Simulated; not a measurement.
# Li3ClO (Pm-3m): phonon inputs changed, part 2 of 3

Aim: a phonon run on Li3ClO (Pm-3m) at the usual settings, then tests of other inputs against it.

DFT PBEsol, scalar-relativistic, plane waves, PAW.

So far, highest frequency on the path or at a solved wavevector (cm⁻¹): step 3 (the dispersion) 657.

## (4) Test: the unrelaxed cell

The change under test: the unrelaxed cell. Away from rest the second derivatives are not those of a minimum. Against the base run the input also has its own field response in place of the typed tensors and a cap on SCF iterations.

input.yaml

```yaml
crystal:
  lattice:
    - [3.908337, 0.0, 0.0]
    - [0.0, 3.908337, 0.0]
    - [0.0, 0.0, 3.908337]
  atoms:
    - { symbol: Li, position: [0.0, 0.5, 0.5] }
    - { symbol: Li, position: [0.5, 0.0, 0.5] }
    - { symbol: Li, position: [0.5, 0.5, 0.0] }
    - { symbol: Cl, position: [0.0, 0.0, 0.0] }
    - { symbol: O, position: [0.5, 0.5, 0.5] }
kpoints:
  mp_grid: { grid: [6, 6, 6] }
hamiltonian:
  xc: pbesol
scf:
  occupations: { method: fixed }
  max_iter: 50
output:
  eigenvalues: true
phonons:
  method: dfpt
  dielectric: true
  rigid_motions: translations
  qmesh: [2, 2, 2]
  temperatures: { t_max: 1000, t_step: 50 }
  qpath:
    path:
      - [[0.0, 0.0, 0.0], [0.0, 0.5, 0.0], [0.5, 0.5, 0.0], [0.0, 0.0, 0.0], [0.5, 0.5, 0.5], [0.0, 0.5, 0.0]]
      - [[0.5, 0.5, 0.5], [0.5, 0.5, 0.0]]
    npoints: 10
```

Run with:

```
$ dft run input.yaml --threads 4 --pin off --max-ram 7168MiB --backend cpu --events-out ev --progress --plain --runs-dir out
```

Numbers of over 12 decimals in the logs are rounded to 6 here.

The program printed:

```text
[...]
Crystal: 5 atoms, lattice volume = 59.700 Å³
Basis set: ecut = 420 eV, 1189 PW (Γ), exchange–correlation on 54×54×54 points (8 copies of the dense FFT grid, shifted against one another)
Bands: 16, of which v1, the nominal top of the filled ones, is band 11 counted from 1 (10 counted from 0)
Symmetry: 48 space group operations
k-points: 80 of 216 (irreducible under 2 space group operations, time reversal used)
[...]
SCF iter   1: F=—  HF=-2237.285775 eV  |F-HF|=—  |Δ(HF+E_count)|=         —  Δρ=9.02e-3  dr2=4.38e-2  ethr=1.77e-3  ⟨swp⟩=4.2  Hψ=5459  notcnv=0  defer=94
[...]
SCF iter   9: F=-2237.271414 eV  HF=-2237.271414 eV  |F-HF|=4.09e-12  |Δ(HF+E_count)|=  4.77e-11  Δρ=1.05e-7  dr2=7.55e-12  ethr=1.00e-12  ⟨swp⟩=10.2  Hψ=6863  notcnv=0
SCF 1 converged in 9 iterations: F = -2237.271414 eV  dr2 = 7.55e-12
[...]
Bands: 12, of which v1, the nominal top of the filled ones, is band 11 counted from 1 (10 counted from 0)
k-points: 10 of 216
[...]
Eigensolver: Dense (10 Hₖ)
SCF iter   1: F=—  HF=-2237.271969 eV  |F-HF|=—  |Δ(HF+E_count)|=         —  Δρ=3.82e-4  dr2=1.47e-5  ethr=1.00e-1
[...]
SCF iter   4: F=-2237.271975 eV  HF=-2237.271975 eV  |F-HF|=2.22e-9  |Δ(HF+E_count)|=   4.62e-7  Δρ=2.25e-6  dr2=9.45e-10  ethr=2.80e-9
SCF 1 converged in 4 iterations: F = -2237.271975 eV  dr2 = 9.45e-10
[...]
SCF converged after 9 iterations
Free energy (F): -2237.271414 eV
[...]
Internal energy: -2237.271414 eV  (E = F + TS)
E sigma→0 (E₀):  -2237.271414 eV
Fermi energy:    2.910023 eV
[...]
--- Band table (eV; the first three rows and the last of 80) ---
  k-point 0: bands = [... 7 lower, -0.0621, 2.4036, 2.4036, 2.4036, 7.5134, 9.7752, 9.7752, 14.4951, ... 1 higher]
  k-point 1: bands = [... 7 lower, 0.0553, 2.2239, 2.2968, 2.2968, 7.9663, 9.6412, 10.3547, 13.1521, ... 1 higher]
  k-point 2: bands = [... 7 lower, 0.3445, 1.9971, 2.0229, 2.0229, 8.7988, 9.3983, 11.5784, 12.0735, ... 1 higher]
  k-point 79: bands = [... 7 lower, -0.6701, 2.2010, 2.2010, 2.2010, 11.4930, 11.4930, 11.4930, 11.5565, ... 1 higher]
[...]
ASR residual: 5.781e-4 → 0.000e0 eV/Å²; symmetrization residual: 5.212e-6 eV/Å²
  ASR residual per site (eV/Å²): 4.93e-4 4.93e-4 4.93e-4 4.26e-5 5.78e-4
[...]
ε∞ (high-frequency dielectric tensor):
        3.194274    -0.000000     0.000000
       -0.000000     3.194274     0.000000
        0.000000     0.000000     3.194274
  ε⁰ (static dielectric tensor: ions relaxed, cell fixed):
       18.291883     0.000000     0.000000
        0.000000    18.291883    -0.000000
        0.000000    -0.000000    18.291883
  ε⁰ − ε∞ (ionic part):
       15.097609     0.000000     0.000000
        0.000000    15.097609    -0.000000
        0.000000    -0.000000    15.097609
[...]
Born effective charges Z* (e; rows j = field, columns β = displacement):
    site 0:
         1.01356    0.00000    0.00000
         0.00000    1.13553    0.00000
         0.00000   -0.00000    1.13553
    site 1:
         1.13553   -0.00000   -0.00000
        -0.00000    1.01356    0.00000
         0.00000    0.00000    1.13553
    site 2:
         1.13553    0.00000    0.00000
        -0.00000    1.13553    0.00000
         0.00000    0.00000    1.01356
    site 3:
        -1.28218    0.00000    0.00000
         0.00000   -1.28218    0.00000
         0.00000    0.00000   -1.28218
    site 4:
        -2.00244   -0.00000    0.00000
        -0.00000   -2.00244    0.00000
         0.00000    0.00000   -2.00244
  Z* charge neutrality: 1.667e-3 e pre-enforcement
  solved inside a basis spanned on kpoints, on 6×6×6 k-points, its susceptibility summed on 10×10×10: ε∞ is read to err by 7.6e-3, Z* by 8.2e-3 e (field_mesh: kpoints solves on kpoints); Z* is corrected for what the basis lacks
  optical modes at Γ without the LO–TO term, one row a degenerate level:
      ω (cm⁻¹)  modes    IR ((D/Å)²/amu)
        128.67      3            16.7990
        219.31      3             0.0000
        368.42      3            27.9008
        498.36      3            11.8203
  optical modes at Γ + LO–TO along q̂ = [1.0000, 0.0000, 0.0000]:
      ω (cm⁻¹)  modes    IR ((D/Å)²/amu)
        128.67      2            11.1994
        208.13      1             0.8880
        219.31      3             0.0000
        368.42      2            18.6006
        448.40      1             1.9477
        498.36      2             7.8802
        605.80      1            16.0044
  optical modes at Γ + LO–TO along q̂ = [0.0000, 1.0000, 0.0000]:
      ω (cm⁻¹)  modes    IR ((D/Å)²/amu)
        128.67      2            11.1994
        208.13      1             0.8880
        219.31      3             0.0000
        368.42      2            18.6006
        448.40      1             1.9477
        498.36      2             7.8802
        605.80      1            16.0044
  optical modes at Γ + LO–TO along q̂ = [0.0000, 0.0000, 1.0000]:
      ω (cm⁻¹)  modes    IR ((D/Å)²/amu)
        128.67      2            11.1994
        208.13      1             0.8880
        219.31      3             0.0000
        368.42      2            18.6006
        448.40      1             1.9477
        498.36      2             7.8802
        605.80      1            16.0044
--- Phonons (arbitrary-q DFPT): 4 irreducible q on the 2×2×2 mesh ---
[...]
interpolated dispersion: 63 rows × 15 modes
[...]
```

The job ended after 49 s (4 threads of Arm Neoverse V2, shared host; peak memory 0.62 GiB; 3 min of CPU time).

The run finished. A setting was moved off its sound value on purpose, so it serves as a test and not as the result.

The fault put into the input: phonons at the unrelaxed input cell.

## (5) Test: shifted k mesh

The change under test: shifted k mesh. A shifted mesh samples other points and can lower the symmetry. Against the base run the input also has its own field response in place of the typed tensors.

input.yaml, the sections that differ from step 4:

```yaml
crystal:
  lattice:
    - [3.8395491852, 0.0, 0.0]
    - [0.0, 3.8395491852, 0.0]
    - [0.0, 0.0, 3.8395491852]
  atoms:
    - { symbol: Li, position: [0.0, 0.5, 0.5] }
    - { symbol: Li, position: [0.5, 0.0, 0.5] }
    - { symbol: Li, position: [0.5, 0.5, 0.0] }
    - { symbol: Cl, position: [0.0, 0.0, 0.0] }
    - { symbol: O, position: [0.5, 0.5, 0.5] }
kpoints:
  mp_grid: { grid: [6, 6, 6], shift: [0.5, 0.5, 0.5] }
scf:
  occupations: { method: fixed }
# hamiltonian, output, phonons: as in step 4
```

The program printed:

```text
[...]
Crystal: 5 atoms, lattice volume = 56.603 Å³
Basis set: ecut = 420 eV, 1141 PW (Γ), exchange–correlation on 54×54×54 points (8 copies of the dense FFT grid, shifted against one another)
Bands: 16, of which v1, the nominal top of the filled ones, is band 11 counted from 1 (10 counted from 0)
Symmetry: 48 space group operations
k-points: 54 of 216 (irreducible under 2 space group operations, time reversal used)
[...]
SCF iter   1: F=—  HF=-2237.312705 eV  |F-HF|=—  |Δ(HF+E_count)|=         —  Δρ=9.40e-3  dr2=4.43e-2  ethr=1.77e-3  ⟨swp⟩=4.2  Hψ=3795  notcnv=0  defer=74
[...]
SCF iter   8: F=-2237.298315 eV  HF=-2237.298315 eV  |F-HF|=1.96e-11  |Δ(HF+E_count)|=  8.98e-10  Δρ=2.01e-7  dr2=1.84e-11  ethr=1.00e-12  ⟨swp⟩=10.9  Hψ=4599  notcnv=0
SCF 1 converged in 8 iterations: F = -2237.298315 eV  dr2 = 1.84e-11
[...]
Bands: 12, of which v1, the nominal top of the filled ones, is band 11 counted from 1 (10 counted from 0)
k-points: 10 of 216
[...]
Eigensolver: Dense (10 Hₖ)
SCF iter   1: F=—  HF=-2237.296755 eV  |F-HF|=—  |Δ(HF+E_count)|=         —  Δρ=3.38e-4  dr2=1.28e-5  ethr=1.00e-1
[...]
SCF iter   4: F=-2237.296755 eV  HF=-2237.296755 eV  |F-HF|=1.13e-9  |Δ(HF+E_count)|=   1.21e-7  Δρ=1.83e-6  dr2=8.10e-10  ethr=2.44e-9
SCF 1 converged in 4 iterations: F = -2237.296755 eV  dr2 = 8.10e-10
[...]
SCF converged after 8 iterations
Free energy (F): -2237.298315 eV
[...]
Internal energy: -2237.298315 eV  (E = F + TS)
E sigma→0 (E₀):  -2237.298315 eV
Fermi energy:    3.259189 eV
[...]
--- Band table (eV; the first three rows and the last of 54) ---
  k-point 0: bands = [... 7 lower, 0.3999, 2.4958, 2.8028, 2.8028, 8.6472, 10.3985, 10.3985, 14.0967, ... 1 higher]
  k-point 1: bands = [... 7 lower, 0.5719, 2.2232, 2.5661, 2.8043, 9.2457, 10.1199, 11.5781, 12.6956, ... 1 higher]
  k-point 2: bands = [... 7 lower, 0.7325, 2.2397, 2.2591, 2.6178, 9.7799, 9.8947, 11.8097, 12.3517, ... 1 higher]
  k-point 53: bands = [... 7 lower, 0.9593, 2.3568, 3.1341, 3.2592, 8.5132, 10.3894, 11.3060, 11.4532, ... 1 higher]
[...]
ASR residual: 3.344e-4 → 0.000e0 eV/Å²; symmetrization residual: 3.050e-6 eV/Å²
  ASR residual per site (eV/Å²): 3.34e-4 3.34e-4 3.34e-4 9.17e-5 2.63e-4
[...]
ε∞ (high-frequency dielectric tensor):
        3.235451     0.000000     0.000000
        0.000000     3.235451     0.000000
        0.000000     0.000000     3.235451
  ε⁰ (static dielectric tensor: ions relaxed, cell fixed):
       15.290161     0.000000    -0.000000
        0.000000    15.290161     0.000000
       -0.000000     0.000000    15.290161
  ε⁰ − ε∞ (ionic part):
       12.054710     0.000000    -0.000000
        0.000000    12.054710     0.000000
       -0.000000     0.000000    12.054710
[...]
Born effective charges Z* (e; rows j = field, columns β = displacement):
    site 0:
         0.99408    0.00000    0.00000
         0.00000    1.14658    0.00000
         0.00000   -0.00000    1.14658
    site 1:
         1.14658   -0.00000    0.00000
        -0.00000    0.99408    0.00000
         0.00000    0.00000    1.14658
    site 2:
         1.14658   -0.00000    0.00000
         0.00000    1.14658    0.00000
         0.00000    0.00000    0.99408
    site 3:
        -1.26582   -0.00000    0.00000
        -0.00000   -1.26582    0.00000
         0.00000    0.00000   -1.26582
    site 4:
        -2.02141    0.00000    0.00000
         0.00000   -2.02141    0.00000
         0.00000    0.00000   -2.02141
  Z* charge neutrality: 1.572e-3 e pre-enforcement
[...]
optical modes at Γ without the LO–TO term, one row a degenerate level:
      ω (cm⁻¹)  modes    IR ((D/Å)²/amu)
        151.09      3            16.5016
        223.75      3             0.0000
        372.06      3            26.7094
        557.63      3            13.6708
  optical modes at Γ + LO–TO along q̂ = [1.0000, 0.0000, 0.0000]:
      ω (cm⁻¹)  modes    IR ((D/Å)²/amu)
        151.09      2            11.0011
        223.20      1             0.8425
        223.75      3             0.0000
        372.06      2            17.8063
        469.61      1             3.6519
        557.63      2             9.1139
        650.14      1            14.4662
  optical modes at Γ + LO–TO along q̂ = [0.0000, 1.0000, 0.0000]:
      ω (cm⁻¹)  modes    IR ((D/Å)²/amu)
        151.09      2            11.0011
        223.20      1             0.8425
        223.75      3             0.0000
        372.06      2            17.8063
        469.61      1             3.6519
        557.63      2             9.1139
        650.14      1            14.4662
  optical modes at Γ + LO–TO along q̂ = [0.0000, 0.0000, 1.0000]:
      ω (cm⁻¹)  modes    IR ((D/Å)²/amu)
        151.09      2            11.0011
        223.20      1             0.8425
        223.75      3             0.0000
        372.06      2            17.8063
        469.61      1             3.6519
        557.63      2             9.1139
        650.14      1            14.4662
--- Phonons (arbitrary-q DFPT): 4 irreducible q on the 2×2×2 mesh ---
[...]
interpolated dispersion: 63 rows × 15 modes
[...]
```

Run time: 24 s. Hardware: 4 threads; peak memory 0.51 GiB; 82 s of CPU time.

This step gave:

```
gap on the k-mesh                                     : 5.254 eV
sum-rule residual before enforcement                  : 3.34e-4 eV/Å²
miss of the charge sum rule                           : 0.001572 e
estimated error of the dielectric tensor              : 0.008001
estimated error of the Born charges                   : 0.008554 e
mean high-frequency dielectric constant               : 3.236
largest Born charge (third of the trace)              : -2.021 e
mean static dielectric constant                       : 15.29
top of the zone-centre spectrum with the field        : 650.1 cm⁻¹
lowest mode on the q mesh (acoustic modes at Γ apart) : 44.84 cm⁻¹
```

Frequencies (cm⁻¹) solved at each irreducible wavevector; negative means imaginary. Frequencies by wavevector, by row:

| q in reciprocal lattice units | star | mode 1 | mode 2 | mode 3 | mode 4 | mode 13 | mode 14 | mode 15 |
| --- | --- | --- | --- | --- | --- | --- | --- | --- |
| 0 0 0 | 1 | 0 | 0 | 0 | 151.1 | 557.6 | 557.6 | 557.6 |
| 0 0 -0.5 | 3 | 127.2 | 127.2 | 157.7 | 157.7 | 554.4 | 554.4 | 564 |
| 0 -0.5 -0.5 | 3 | 64.3 | 119.9 | 119.9 | 123.4 | 489.4 | 551.5 | 620 |
| -0.5 -0.5 -0.5 | 1 | 44.8 | 44.8 | 44.8 | 146.6 | 445.8 | 445.8 | 656.7 |

Without the LO-TO term. Patterns of degenerate modes are one choice out of their space. The modes at Γ (shares of kinetic energy by element, %):

```
mode  frequency (cm⁻¹)  symmetry  Li %  Cl %  O %
   1               0.0  acoustic    29    49   22
   2               0.0  acoustic    29    49   22
   3               0.0  acoustic    29    49   22
   4             151.1       T1u    45    48    8
   5             151.1       T1u    45    48    8
   6             151.1       T1u    45    48    8
   7             223.8       T2u   100     0    0
   8             223.8       T2u   100     0    0
   9             223.8       T2u   100     0    0
  10             372.1       T1u    46     3   50
  11             372.1       T1u    46     3   50
  12             372.1       T1u    46     3   50
  13             557.6       T1u    80     0   20
  14             557.6       T1u    80     0   20
  15             557.6       T1u    80     0   20
```

With shifted k mesh the modes on the same q mesh, paired by rank, move by less than 0.1 cm⁻¹.

(Part 2 of 3 ends here.)

[Logs are printed without paths, hosts, clocks, repeated set-up lines and the standing remarks that a program may print on its own settings, such as how far it seeks lower states.]

[Hosts, paths, dates, database ids (printed as entryN), source tags and the programs' standing remarks are cut or masked in the printed files.]
